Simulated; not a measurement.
# AcBr3: band edges against volume, part 3 of 4

How does the volume move the gap of AcBr3?

DFT PBEsol, scalar-relativistic, plane waves, PAW.

So far, gap on the ground-state mesh (eV): step 2 (run at the given cell) 4.02; step 3 (effective masses) 4.02; step 4 (another volume, V/V0 1.05) 4.03.

The database entry behind the starting cell is an old determination (1948), so it need not match the best structure at ambient conditions.

**6. Effective masses, V/V0 1.05**

The input, input.yaml:

```yaml
crystal:
  lattice:
    - [8.2802550333, 0.0, 0.0]
    - [-4.1401275166, 7.1709112086, 0.0]
    - [0.0, 0.0, 4.6775860328]
  atoms:
    - { symbol: Ac, position: [0.3333333333, 0.6666666667, 0.25] }
    - { symbol: Ac, position: [0.6666666667, 0.3333333333, 0.75] }
    - { symbol: Br, position: [0.3941048838, 0.3074151317, 0.25] }
    - { symbol: Br, position: [0.0866897521, 0.3941048838, 0.75] }
    - { symbol: Br, position: [0.6925848683, 0.0866897521, 0.25] }
    - { symbol: Br, position: [0.6058951162, 0.6925848683, 0.75] }
    - { symbol: Br, position: [0.9133102479, 0.6058951162, 0.25] }
    - { symbol: Br, position: [0.3074151317, 0.9133102479, 0.75] }
kpoints:
  mp_grid: { grid: [3, 3, 6] }
hamiltonian:
  xc: pbesol
scf:
  occupations: { method: gaussian, width: 0.01 }
  n_extra_bands: 14
output:
  eigenvalues: true
  eigenstates:
    kpoints:
      - [0.0, 0.0, 0.0]
      - [0.010542748, -0.005271374, 0.0]
      - [0.0, 0.009130288, 0.0]
      - [0.0, 0.0, 0.005955688]
      - [0.007454849, 0.002728664, 0.0]
      - [0.007454849, -0.010183513, 0.0]
      - [0.007454849, -0.003727424, 0.004211307]
      - [0.007454849, -0.003727424, -0.004211307]
      [... 151 more points cut here ...]
checkpoint:
  read: start.run
  write: ck
  compress: false
  write_wavefunctions: false
  write_every: 100000
```

Command:

```
$ dft run input.yaml --threads 4 --pin off --max-ram 9216MiB --backend cpu --events-out ev --progress --plain --runs-dir out
```

Numbers of over 12 decimals in the logs are rounded to 6 here.

The log of the run:

```text
[...]
Crystal: 8 atoms, lattice volume = 277.741 Å³
Basis set: ecut = 590 eV, 9043 PW (Γ)
Bands: 56, of which v1, the nominal top of the filled ones, is band 42 counted from 1 (41 counted from 0)
Symmetry: 12 space group operations
[...]
k-points: 12 of 54
[...]
--- Band table (eV; the first three rows and the last of 12) ---
  k-point 0: bands = [... 38 lower, 4.0120, 4.3200, 4.4250, 4.4250, 8.4596, 8.9784, 8.9784, 9.0699, ... 10 higher]
  k-point 1: bands = [... 38 lower, 3.9078, 3.9789, 4.2847, 4.2847, 8.6490, 8.9797, 8.9797, 9.6531, ... 10 higher]
  k-point 2: bands = [... 38 lower, 3.7595, 3.8320, 4.1065, 4.1065, 9.1186, 9.2499, 9.2499, 9.7892, ... 10 higher]
  k-point 11: bands = [... 38 lower, 4.0253, 4.0253, 4.1389, 4.1389, 9.6383, 9.6383, 9.7967, 9.7967, ... 10 higher]
[key lines of the parts left out:]
SCF converged after 3 iterations
Free energy (F): -48152.355590 eV
Fermi energy:    6.442298 eV
```

Wall time 71 s (4 threads of Arm Neoverse V1, shared host); peak memory 2.7 GiB; 4.7 min of CPU time.

Principal masses from central differences at 0.008 and 0.03 1/Å; none where several bands meet, where no mass tensor could be fitted or where the gap at the point is too small for a parabola. Band extrema:

| band | point | k1 | k2 | k3 | valleys in the zone | degeneracy | E - E_VBM (eV) | direct gap there (eV) | m1 (m_e) | m2 (m_e) | m3 (m_e) | DOS mass of one valley (m_e) | conductivity mass (m_e) | non-parabolicity (1/eV) |
| --- | --- | --- | --- | --- | --- | --- | --- | --- | --- | --- | --- | --- | --- | --- |
| conduction | Γ | 0 | 0 | 0 | 1 | 1 | 4.01 | 4.035 | 0.909 | 0.931 | 0.931 | 0.923 | 0.923 | - |
| valence | M | 0 | -0.5 | 0 | 3 | 1 | 0 | 4.298 | 1.08 | 1.39 | 2.15 | 1.48 | 1.42 | - |
| valence | Γ | 0 | 0 | 0 | 1 | 2 | -0.0245 | 4.035 | - | - | - | - | - | - |

At V/V0 = 1.05 the gap is 4.01 eV, from M to Γ, against 4.02 eV (Γ to Γ) at 1.

**7. Another volume, V/V0 1.025**

The next volume of the series.

The cell differs from the one that the last finished run ended in (a 8.280 → 8.137 Å, b 8.280 → 8.137 Å, c 4.678 → 4.729 Å).

The input, input.yaml:

```yaml
crystal:
  lattice:
    - [8.1366972345, 0.0, 0.0]
    - [-4.0683486173, 7.046586508, 0.0]
    - [0.0, 0.0, 4.7287620884]
  atoms:
    - { symbol: Ac, position: [0.3333333333, 0.6666666667, 0.25] }
    - { symbol: Ac, position: [0.6666666667, 0.3333333333, 0.75] }
    - { symbol: Br, position: [0.3868378523, 0.301079686, 0.25] }
    - { symbol: Br, position: [0.0857581664, 0.3868378523, 0.75] }
    - { symbol: Br, position: [0.698920314, 0.0857581664, 0.25] }
    - { symbol: Br, position: [0.6131621477, 0.698920314, 0.75] }
    - { symbol: Br, position: [0.9142418336, 0.6131621477, 0.25] }
    - { symbol: Br, position: [0.301079686, 0.9142418336, 0.75] }
kpoints:
  mp_grid: { grid: [3, 3, 6] }
hamiltonian:
  xc: pbesol
scf:
  occupations: { method: gaussian, width: 0.02 }
output:
  forces: true
  stress: true
  eigenvalues: true
relax:
  adjacent_minimum: "off"
  f_tol: 0.001
  max_steps: 60
  cell: { stress_tol: 0.02, fix: [volume] }
```

The log of the run:

```text
[...]
Crystal: 8 atoms, lattice volume = 271.128 Å³
Basis set: ecut = 590 eV, 8869 PW (Γ), exchange–correlation on 150×150×90 points (8 copies of the dense FFT grid, shifted against one another)
Bands: 51, of which v1, the nominal top of the filled ones, is band 42 counted from 1 (41 counted from 0)
Symmetry: 12 space group operations
[...]
k-points: 12 of 54
[...]
- [0.0, 0.0, 4.667297]
  atoms:
    - { symbol: Ac, position: [0.333333, 0.666667, 0.25] }
    - { symbol: Ac, position: [0.666667, 0.333333, 0.75] }
    - { symbol: Br, position: [0.390488, 0.304391, 0.25] }
    - { symbol: Br, position: [0.086097, 0.390488, 0.75] }
    - { symbol: Br, position: [0.695609, 0.086097, 0.25] }
    - { symbol: Br, position: [0.609512, 0.695609, 0.75] }
    - { symbol: Br, position: [0.913903, 0.609512, 0.25] }
    - { symbol: Br, position: [0.304391, 0.913903, 0.75] }
[key lines of the parts left out:]
SCF converged after 5 iterations
Free energy (F): -48152.404618 eV
Fermi energy:    6.713099 eV
P = ⅓ Tr σ = -0.9370 GPa (-9.370 kbar)
```

It took 39 s on 4 threads; peak memory 1.4 GiB; 2.5 min of CPU time.

Relaxation path:

| step | energy less that of the first step (eV) | largest force component (eV/Å) | pressure (GPa) | volume (Å³) |
| --- | --- | --- | --- | --- |
| 1 | 0.0000 | 0.0941 | -1.41 | 271.13 |
| 2 | -0.0115 | 0.0092 | -0.95 | 271.13 |
| 3 | -0.0124 | 0.0064 | -0.93 | 271.13 |
| 4 | -0.0127 | 0.0038 | -0.94 | 271.13 |
| 5 | -0.0127 | 0.0008 | -0.94 | 271.13 |
| 6* | -0.0127 | 0.0008 | -0.94 | 271.13 |

Relaxation steps marked * repeat the geometry before them on a plane-wave basis chosen anew for their cell, so energy and pressure can jump there.

The run keeps the 12 symmetry operations that it works with, so distortions that break them were not tested.

| conventional cell, symmetrised | before | after | change |
| --- | --- | --- | --- |
| a (Å) | 8.137 | 8.190 | +0.7 % |
| b (Å) | 8.137 | 8.190 | +0.7 % |
| c (Å) | 4.729 | 4.667 | -1.3 % |
| volume (Å³/atom) | 33.89 | 33.89 | -0.0 % |

The atoms that moved most (Å, as changes of fractional coordinates times the final cell):

| atom | dx | dy | dz | length |
| --- | --- | --- | --- | --- |
| Br8 | 0.029 | -0.002 | 0.000 | 0.029 |
| Br4 | -0.012 | 0.026 | 0.000 | 0.029 |
| Br3 | 0.016 | 0.023 | 0.000 | 0.029 |
| Br5 | -0.029 | 0.002 | 0.000 | 0.029 |
| Br6 | -0.016 | -0.023 | 0.000 | 0.029 |
| Br7 | 0.012 | -0.026 | 0.000 | 0.029 |

The relaxation ends with a largest force component of 7.5e-4 eV/Å.

**8. Band mesh and path, V/V0 1.025**

The input, input.yaml:

```yaml
crystal:
  lattice:
    - [8.1900989918, 0.0, 0.0]
    - [-4.0950494959, 7.0928337864, 0.0]
    - [0.0, 0.0, 4.6672974001]
  atoms:
    - { symbol: Ac, position: [0.3333333333, 0.6666666667, 0.25] }
    - { symbol: Ac, position: [0.6666666667, 0.3333333333, 0.75] }
    - { symbol: Br, position: [0.3904884638, 0.304391025, 0.25] }
    - { symbol: Br, position: [0.0860974388, 0.3904884638, 0.75] }
    - { symbol: Br, position: [0.695608975, 0.0860974388, 0.25] }
    - { symbol: Br, position: [0.6095115362, 0.695608975, 0.75] }
    - { symbol: Br, position: [0.9139025612, 0.6095115362, 0.25] }
    - { symbol: Br, position: [0.304391025, 0.9139025612, 0.75] }
kpoints:
  mp_grid: { grid: [3, 3, 6] }
  band_path:
    path:
      - [[0.0, 0.0, 0.0], [0.5, 0.0, 0.0], [0.33333333, 0.33333333, 0.0], [0.0, 0.0, 0.0], [0.0, 0.0, 0.5], [0.5, 0.0, 0.5], [0.33333333, 0.33333333, 0.5], [0.0, 0.0, 0.5]]
      - [[0.5, 0.0, 0.5], [0.5, 0.0, 0.0]]
      - [[0.33333333, 0.33333333, 0.5], [0.33333333, 0.33333333, 0.0]]
    npoints: 8
hamiltonian:
  xc: pbesol
scf:
  occupations: { method: gaussian, width: 0.01 }
  n_extra_bands: 14
output:
  eigenvalues: true
  boltztrap: { nscf_kmesh: [6, 6, 8] }
checkpoint:
  read: start.run
  write: ck
  compress: false
  write_wavefunctions: false
  write_every: 100000
```

The log of the run:

```text
[...]
Crystal: 8 atoms, lattice volume = 271.128 Å³
Basis set: ecut = 590 eV, 8875 PW (Γ)
Bands: 56, of which v1, the nominal top of the filled ones, is band 42 counted from 1 (41 counted from 0)
Symmetry: 12 space group operations
[...]
k-points: 12 of 54
[...]
--- Band table (eV; the first three rows and the last of 12) ---
  k-point 0: bands = [... 38 lower, 4.2402, 4.6208, 4.7060, 4.7060, 8.7201, 9.2906, 9.2906, 9.4186, ... 10 higher]
  k-point 1: bands = [... 38 lower, 4.1872, 4.2040, 4.5539, 4.5539, 8.9182, 9.2812, 9.2812, 9.9405, ... 10 higher]
  k-point 2: bands = [... 38 lower, 4.0293, 4.0448, 4.3577, 4.3577, 9.4006, 9.5418, 9.5418, 10.0755, ... 10 higher]
  k-point 11: bands = [... 38 lower, 4.2948, 4.2948, 4.4054, 4.4054, 9.9900, 9.9900, 10.1086, 10.1086, ... 10 higher]
[key lines of the parts left out:]
SCF converged after 3 iterations
Free energy (F): -48152.404615 eV
Fermi energy:    6.713074 eV
```

Wall time 38 s (4 threads); peak memory 1.7 GiB.

**9. Effective masses, V/V0 1.025**

input.yaml, the sections that differ from step 8:

```yaml
kpoints:
  mp_grid: { grid: [3, 3, 6] }
output:
  eigenvalues: true
  eigenstates:
    kpoints:
      - [0.0, 0.0, 0.0]
      - [0.010427958, -0.005213979, 0.0]
      - [0.0, 0.009030876, 0.0]
      - [0.0, 0.0, 0.005942588]
      - [0.00737368, 0.002698954, 0.0]
      - [0.00737368, -0.010072634, 0.0]
      - [0.00737368, -0.00368684, 0.004202044]
      - [0.00737368, -0.00368684, -0.004202044]
      [... 151 more points cut here ...]
# crystal, hamiltonian, scf, checkpoint: as in step 8
```

The log of the run:

```text
[...]
Crystal: 8 atoms, lattice volume = 271.128 Å³
Basis set: ecut = 590 eV, 8875 PW (Γ)
Bands: 56, of which v1, the nominal top of the filled ones, is band 42 counted from 1 (41 counted from 0)
Symmetry: 12 space group operations
[...]
k-points: 12 of 54
[...]
--- Band table (eV; the first three rows and the last of 12) ---
  k-point 0: bands = [... 38 lower, 4.2402, 4.6208, 4.7060, 4.7060, 8.7201, 9.2906, 9.2906, 9.4186, ... 10 higher]
  k-point 1: bands = [... 38 lower, 4.1872, 4.2040, 4.5539, 4.5539, 8.9182, 9.2812, 9.2812, 9.9405, ... 10 higher]
  k-point 2: bands = [... 38 lower, 4.0293, 4.0448, 4.3577, 4.3577, 9.4006, 9.5418, 9.5418, 10.0755, ... 10 higher]
  k-point 11: bands = [... 38 lower, 4.2948, 4.2948, 4.4054, 4.4054, 9.9900, 9.9900, 10.1086, 10.1086, ... 10 higher]
[key lines of the parts left out:]
SCF converged after 3 iterations
Free energy (F): -48152.404615 eV
Fermi energy:    6.713074 eV
```

Elapsed: 78 s, on 4 threads; peak memory 2.7 GiB.

At V/V0 = 1.025 the gap is 4.01 eV, from M to Γ, against 4.01 eV (M to Γ) at 1.05.

**10. Another volume, V/V0 0.975**

The next volume of the series.

The cell differs from the one that the last finished run ended in (a 8.190 → 8.002 Å, b 8.190 → 8.002 Å, c 4.667 → 4.651 Å).

The input, input.yaml:

```yaml
crystal:
  lattice:
    - [8.0021816627, 0.0, 0.0]
    - [-4.0010908314, 6.9300926056, 0.0]
    - [0.0, 0.0, 4.6505863719]
  atoms:
    - { symbol: Ac, position: [0.3333333333, 0.6666666667, 0.25] }
    - { symbol: Ac, position: [0.6666666667, 0.3333333333, 0.75] }
    - { symbol: Br, position: [0.3868378523, 0.301079686, 0.25] }
    - { symbol: Br, position: [0.0857581664, 0.3868378523, 0.75] }
    - { symbol: Br, position: [0.698920314, 0.0857581664, 0.25] }
    - { symbol: Br, position: [0.6131621477, 0.698920314, 0.75] }
    - { symbol: Br, position: [0.9142418336, 0.6131621477, 0.25] }
    - { symbol: Br, position: [0.301079686, 0.9142418336, 0.75] }
kpoints:
  mp_grid: { grid: [3, 3, 6] }
hamiltonian:
  xc: pbesol
scf:
  occupations: { method: gaussian, width: 0.02 }
output:
  forces: true
  stress: true
  eigenvalues: true
relax:
  adjacent_minimum: "off"
  f_tol: 0.001
  max_steps: 60
  cell: { stress_tol: 0.02, fix: [volume] }
```

The log of the run:

```text
[...]
Crystal: 8 atoms, lattice volume = 257.902 Å³
Basis set: ecut = 590 eV, 8323 PW (Γ), exchange–correlation on 144×144×90 points (8 copies of the dense FFT grid, shifted against one another)
Bands: 51, of which v1, the nominal top of the filled ones, is band 42 counted from 1 (41 counted from 0)
Symmetry: 12 space group operations
[...]
k-points: 12 of 54
[...]
atoms:
    - { symbol: Ac, position: [0.333333, 0.666667, 0.250000] }
    - { symbol: Ac, position: [0.666667, 0.333333, 0.750000] }
    - { symbol: Br, position: [0.383347, 0.297832, 0.250000] }
    - { symbol: Br, position: [0.085515, 0.383347, 0.750000] }
    - { symbol: Br, position: [0.702168, 0.085515, 0.250000] }
    - { symbol: Br, position: [0.616653, 0.702168, 0.750000] }
    - { symbol: Br, position: [0.914485, 0.616653, 0.250000] }
    - { symbol: Br, position: [0.297832, 0.914485, 0.750000] }
[key lines of the parts left out:]
SCF converged after 5 iterations
Free energy (F): -48152.432846 eV
Fermi energy:    7.290121 eV
P = ⅓ Tr σ = 0.3168 GPa (3.168 kbar)
```

The job ended after 31 s (4 threads; peak memory 1.3 GiB; 1.9 min of CPU time).

Step by step:

| step | energy less that of the first step (eV) | largest force component (eV/Å) | pressure (GPa) | volume (Å³) |
| --- | --- | --- | --- | --- |
| 1 | 0.0000 | 0.1039 | 0.73 | 257.90 |
| 2 | -0.0083 | 0.0204 | 0.23 | 257.90 |
| 3 | -0.0087 | 0.0008 | 0.31 | 257.90 |
| 4 | -0.0087 | 0.0005 | 0.32 | 257.90 |
| 5* | -0.0087 | 0.0005 | 0.32 | 257.90 |

Relaxation steps marked * repeat the geometry before them on a plane-wave basis chosen anew for their cell, so energy and pressure can jump there.

Forces are held to the 12 operations that the run works with; a distortion that breaks them can't arise in this run.

| conventional cell, symmetrised | before | after | change |
| --- | --- | --- | --- |
| a (Å) | 8.002 | 8.007 | +0.1 % |
| b (Å) | 8.002 | 8.007 | +0.1 % |
| c (Å) | 4.651 | 4.645 | -0.1 % |
| volume (Å³/atom) | 32.24 | 32.24 | -0.0 % |

The atoms that moved most (Å, as changes of fractional coordinates times the final cell):

| atom | dx | dy | dz | length |
| --- | --- | --- | --- | --- |
| Br4 | 0.012 | -0.024 | 0.000 | 0.027 |
| Br3 | -0.015 | -0.023 | 0.000 | 0.027 |
| Br5 | 0.027 | -0.002 | 0.000 | 0.027 |
| Br8 | -0.027 | 0.002 | 0.000 | 0.027 |
| Br6 | 0.015 | 0.023 | 0.000 | 0.027 |
| Br7 | -0.012 | 0.024 | 0.000 | 0.027 |

The relaxation ends with a largest force component of 5.3e-4 eV/Å.

**11. Band mesh and path, V/V0 0.975**

The input, input.yaml:

```yaml
crystal:
  lattice:
    - [8.0072314954, 0.0, 0.0]
    - [-4.0036157477, 6.934465889, 0.0]
    - [0.0, 0.0, 4.6447223532]
  atoms:
    - { symbol: Ac, position: [0.3333333333, 0.6666666667, 0.25] }
    - { symbol: Ac, position: [0.6666666667, 0.3333333333, 0.75] }
    - { symbol: Br, position: [0.3833467737, 0.2978315303, 0.25] }
    - { symbol: Br, position: [0.0855152435, 0.3833467737, 0.75] }
    - { symbol: Br, position: [0.7021684697, 0.0855152435, 0.25] }
    - { symbol: Br, position: [0.6166532263, 0.7021684697, 0.75] }
    - { symbol: Br, position: [0.9144847565, 0.6166532263, 0.25] }
    - { symbol: Br, position: [0.2978315303, 0.9144847565, 0.75] }
kpoints:
  mp_grid: { grid: [3, 3, 6] }
  band_path:
    path:
      - [[0.0, 0.0, 0.0], [0.5, 0.0, 0.0], [0.33333333, 0.33333333, 0.0], [0.0, 0.0, 0.0], [0.0, 0.0, 0.5], [0.5, 0.0, 0.5], [0.33333333, 0.33333333, 0.5], [0.0, 0.0, 0.5]]
      - [[0.5, 0.0, 0.5], [0.5, 0.0, 0.0]]
      - [[0.33333333, 0.33333333, 0.5], [0.33333333, 0.33333333, 0.0]]
    npoints: 8
hamiltonian:
  xc: pbesol
scf:
  occupations: { method: gaussian, width: 0.01 }
  n_extra_bands: 14
output:
  eigenvalues: true
  boltztrap: { nscf_kmesh: [6, 6, 8] }
checkpoint:
  read: start.run
  write: ck
  compress: false
  write_wavefunctions: false
  write_every: 100000
```

The log of the run:

```text
[...]
Crystal: 8 atoms, lattice volume = 257.902 Å³
Basis set: ecut = 590 eV, 8323 PW (Γ)
Bands: 56, of which v1, the nominal top of the filled ones, is band 42 counted from 1 (41 counted from 0)
Symmetry: 12 space group operations
[...]
k-points: 12 of 54
[...]
--- Band table (eV; the first three rows and the last of 12) ---
  k-point 0: bands = [... 38 lower, 4.7305, 5.2751, 5.3144, 5.3144, 9.2658, 9.9709, 9.9709, 10.1640, ... 10 higher]
  k-point 1: bands = [... 38 lower, 4.6942, 4.7978, 5.1394, 5.1394, 9.4847, 9.9283, 9.9283, 10.5386, ... 10 higher]
  k-point 2: bands = [... 38 lower, 4.6105, 4.6105, 4.9027, 4.9027, 9.9992, 10.1585, 10.1585, 10.6891, ... 10 higher]
  k-point 11: bands = [... 38 lower, 4.8843, 4.8843, 4.9797, 4.9797, 10.7573, 10.7573, 10.7824, 10.7824, ... 10 higher]
[key lines of the parts left out:]
SCF converged after 3 iterations
Free energy (F): -48152.432842 eV
Fermi energy:    7.290095 eV
```

Elapsed: 32 s, on 4 threads; peak memory 1.6 GiB; 2.1 min of CPU time.

The electronic bands at the labelled points (eV, zero at the Fermi level of the run; v1 is the highest filled band, c1 the lowest empty one):

| point | v4 | v3 | v2 | v1 | c1 | c2 | c3 | c4 |
| --- | --- | --- | --- | --- | --- | --- | --- | --- |
| Γ | -2.56 | -2.02 | -1.98 | -1.98 | 1.98 | 2.68 | 2.68 | 2.87 |
| halfway | -2.38 | -2.34 | -2.19 | -2.00 | 2.22 | 2.53 | 2.78 | 2.98 |
| M | -2.57 | -2.55 | -2.32 | -2.00 | 2.36 | 2.56 | 2.71 | 2.98 |
| halfway | -2.58 | -2.44 | -2.26 | -2.06 | 2.44 | 2.58 | 2.79 | 2.82 |
| K | -2.70 | -2.31 | -2.18 | -2.18 | 2.61 | 2.61 | 2.64 | 2.73 |
| halfway | -2.53 | -2.25 | -2.24 | -2.03 | 2.28 | 2.58 | 2.68 | 3.09 |
| Γ | -2.56 | -2.02 | -1.98 | -1.98 | 1.98 | 2.68 | 2.68 | 2.87 |
| halfway | -2.77 | -2.66 | -2.31 | -2.31 | 2.42 | 2.69 | 2.69 | 3.41 |
| A | -2.48 | -2.48 | -2.48 | -2.48 | 3.50 | 3.50 | 3.50 | 3.50 |
| halfway | -2.50 | -2.50 | -2.40 | -2.40 | 3.35 | 3.35 | 3.55 | 3.55 |
| L | -2.45 | -2.45 | -2.27 | -2.27 | 3.19 | 3.19 | 3.65 | 3.65 |
| halfway | -2.43 | -2.43 | -2.29 | -2.29 | 3.29 | 3.29 | 3.60 | 3.60 |
| H | -2.41 | -2.41 | -2.31 | -2.31 | 3.47 | 3.47 | 3.49 | 3.49 |
| halfway | -2.48 | -2.48 | -2.39 | -2.39 | 3.37 | 3.37 | 3.51 | 3.51 |
| A | -2.48 | -2.48 | -2.48 | -2.48 | 3.50 | 3.50 | 3.50 | 3.50 |
| jump to L | -2.45 | -2.45 | -2.27 | -2.27 | 3.19 | 3.19 | 3.65 | 3.65 |
| halfway | -2.48 | -2.33 | -2.27 | -2.14 | 2.73 | 2.84 | 3.00 | 3.35 |
| M | -2.57 | -2.55 | -2.32 | -2.00 | 2.36 | 2.56 | 2.71 | 2.98 |
| jump to H | -2.41 | -2.41 | -2.31 | -2.31 | 3.47 | 3.47 | 3.49 | 3.49 |
| halfway | -2.51 | -2.33 | -2.21 | -2.21 | 2.84 | 2.84 | 3.00 | 3.41 |
| K | -2.70 | -2.31 | -2.18 | -2.18 | 2.61 | 2.61 | 2.64 | 2.73 |

On this path the gap is direct, 3.95 eV, with the valence top at Γ and the conduction bottom at Γ.

**12. Curvature at the band edges, V/V0 0.975**

input.yaml, the sections that differ from step 11:

```yaml
kpoints:
  mp_grid: { grid: [3, 3, 6] }
output:
  eigenvalues: true
  eigenstates:
    kpoints:
      - [0.0, 0.0, 0.0]
      - [0.010195124, -0.005097562, 0.0]
      - [0.0, 0.008829236, 0.0]
      - [0.0, 0.0, 0.005913844]
      - [0.007209041, 0.002638692, 0.0]
      - [0.007209041, -0.009847733, 0.0]
      - [0.007209041, -0.003604521, 0.004181719]
      - [0.007209041, -0.003604521, -0.004181719]
      [... 151 more points cut here ...]
# crystal, hamiltonian, scf, checkpoint: as in step 11
```

The log of the run:

```text
[...]
Crystal: 8 atoms, lattice volume = 257.902 Å³
Basis set: ecut = 590 eV, 8323 PW (Γ)
Bands: 56, of which v1, the nominal top of the filled ones, is band 42 counted from 1 (41 counted from 0)
Symmetry: 12 space group operations
[...]
k-points: 12 of 54
[...]
--- Band table (eV; the first three rows and the last of 12) ---
  k-point 0: bands = [... 38 lower, 4.7305, 5.2751, 5.3144, 5.3144, 9.2658, 9.9709, 9.9709, 10.1640, ... 10 higher]
  k-point 1: bands = [... 38 lower, 4.6942, 4.7978, 5.1394, 5.1394, 9.4847, 9.9283, 9.9283, 10.5386, ... 10 higher]
  k-point 2: bands = [... 38 lower, 4.6105, 4.6105, 4.9027, 4.9027, 9.9992, 10.1585, 10.1585, 10.6891, ... 10 higher]
  k-point 11: bands = [... 38 lower, 4.8843, 4.8843, 4.9797, 4.9797, 10.7573, 10.7573, 10.7824, 10.7824, ... 10 higher]
[key lines of the parts left out:]
SCF converged after 3 iterations
Free energy (F): -48152.432842 eV
Fermi energy:    7.290095 eV
```

It took 65 s on 4 threads; peak memory 2.5 GiB.

At V/V0 = 0.975 the gap is 3.95 eV, from Γ to Γ, against 4.01 eV (M to Γ) at 1.025.

(Continued in part 4 of 4.)

[Launcher and loader lines and one remark on files are left out of these logs.]

[Logs are printed without paths, hosts, clocks, repeated set-up lines and the standing remarks that a program may print on its own settings, such as how far it seeks lower states.]

[Hosts, paths, dates, database ids (printed as entryN), source tags and the programs' standing remarks are cut or masked in the printed files.]
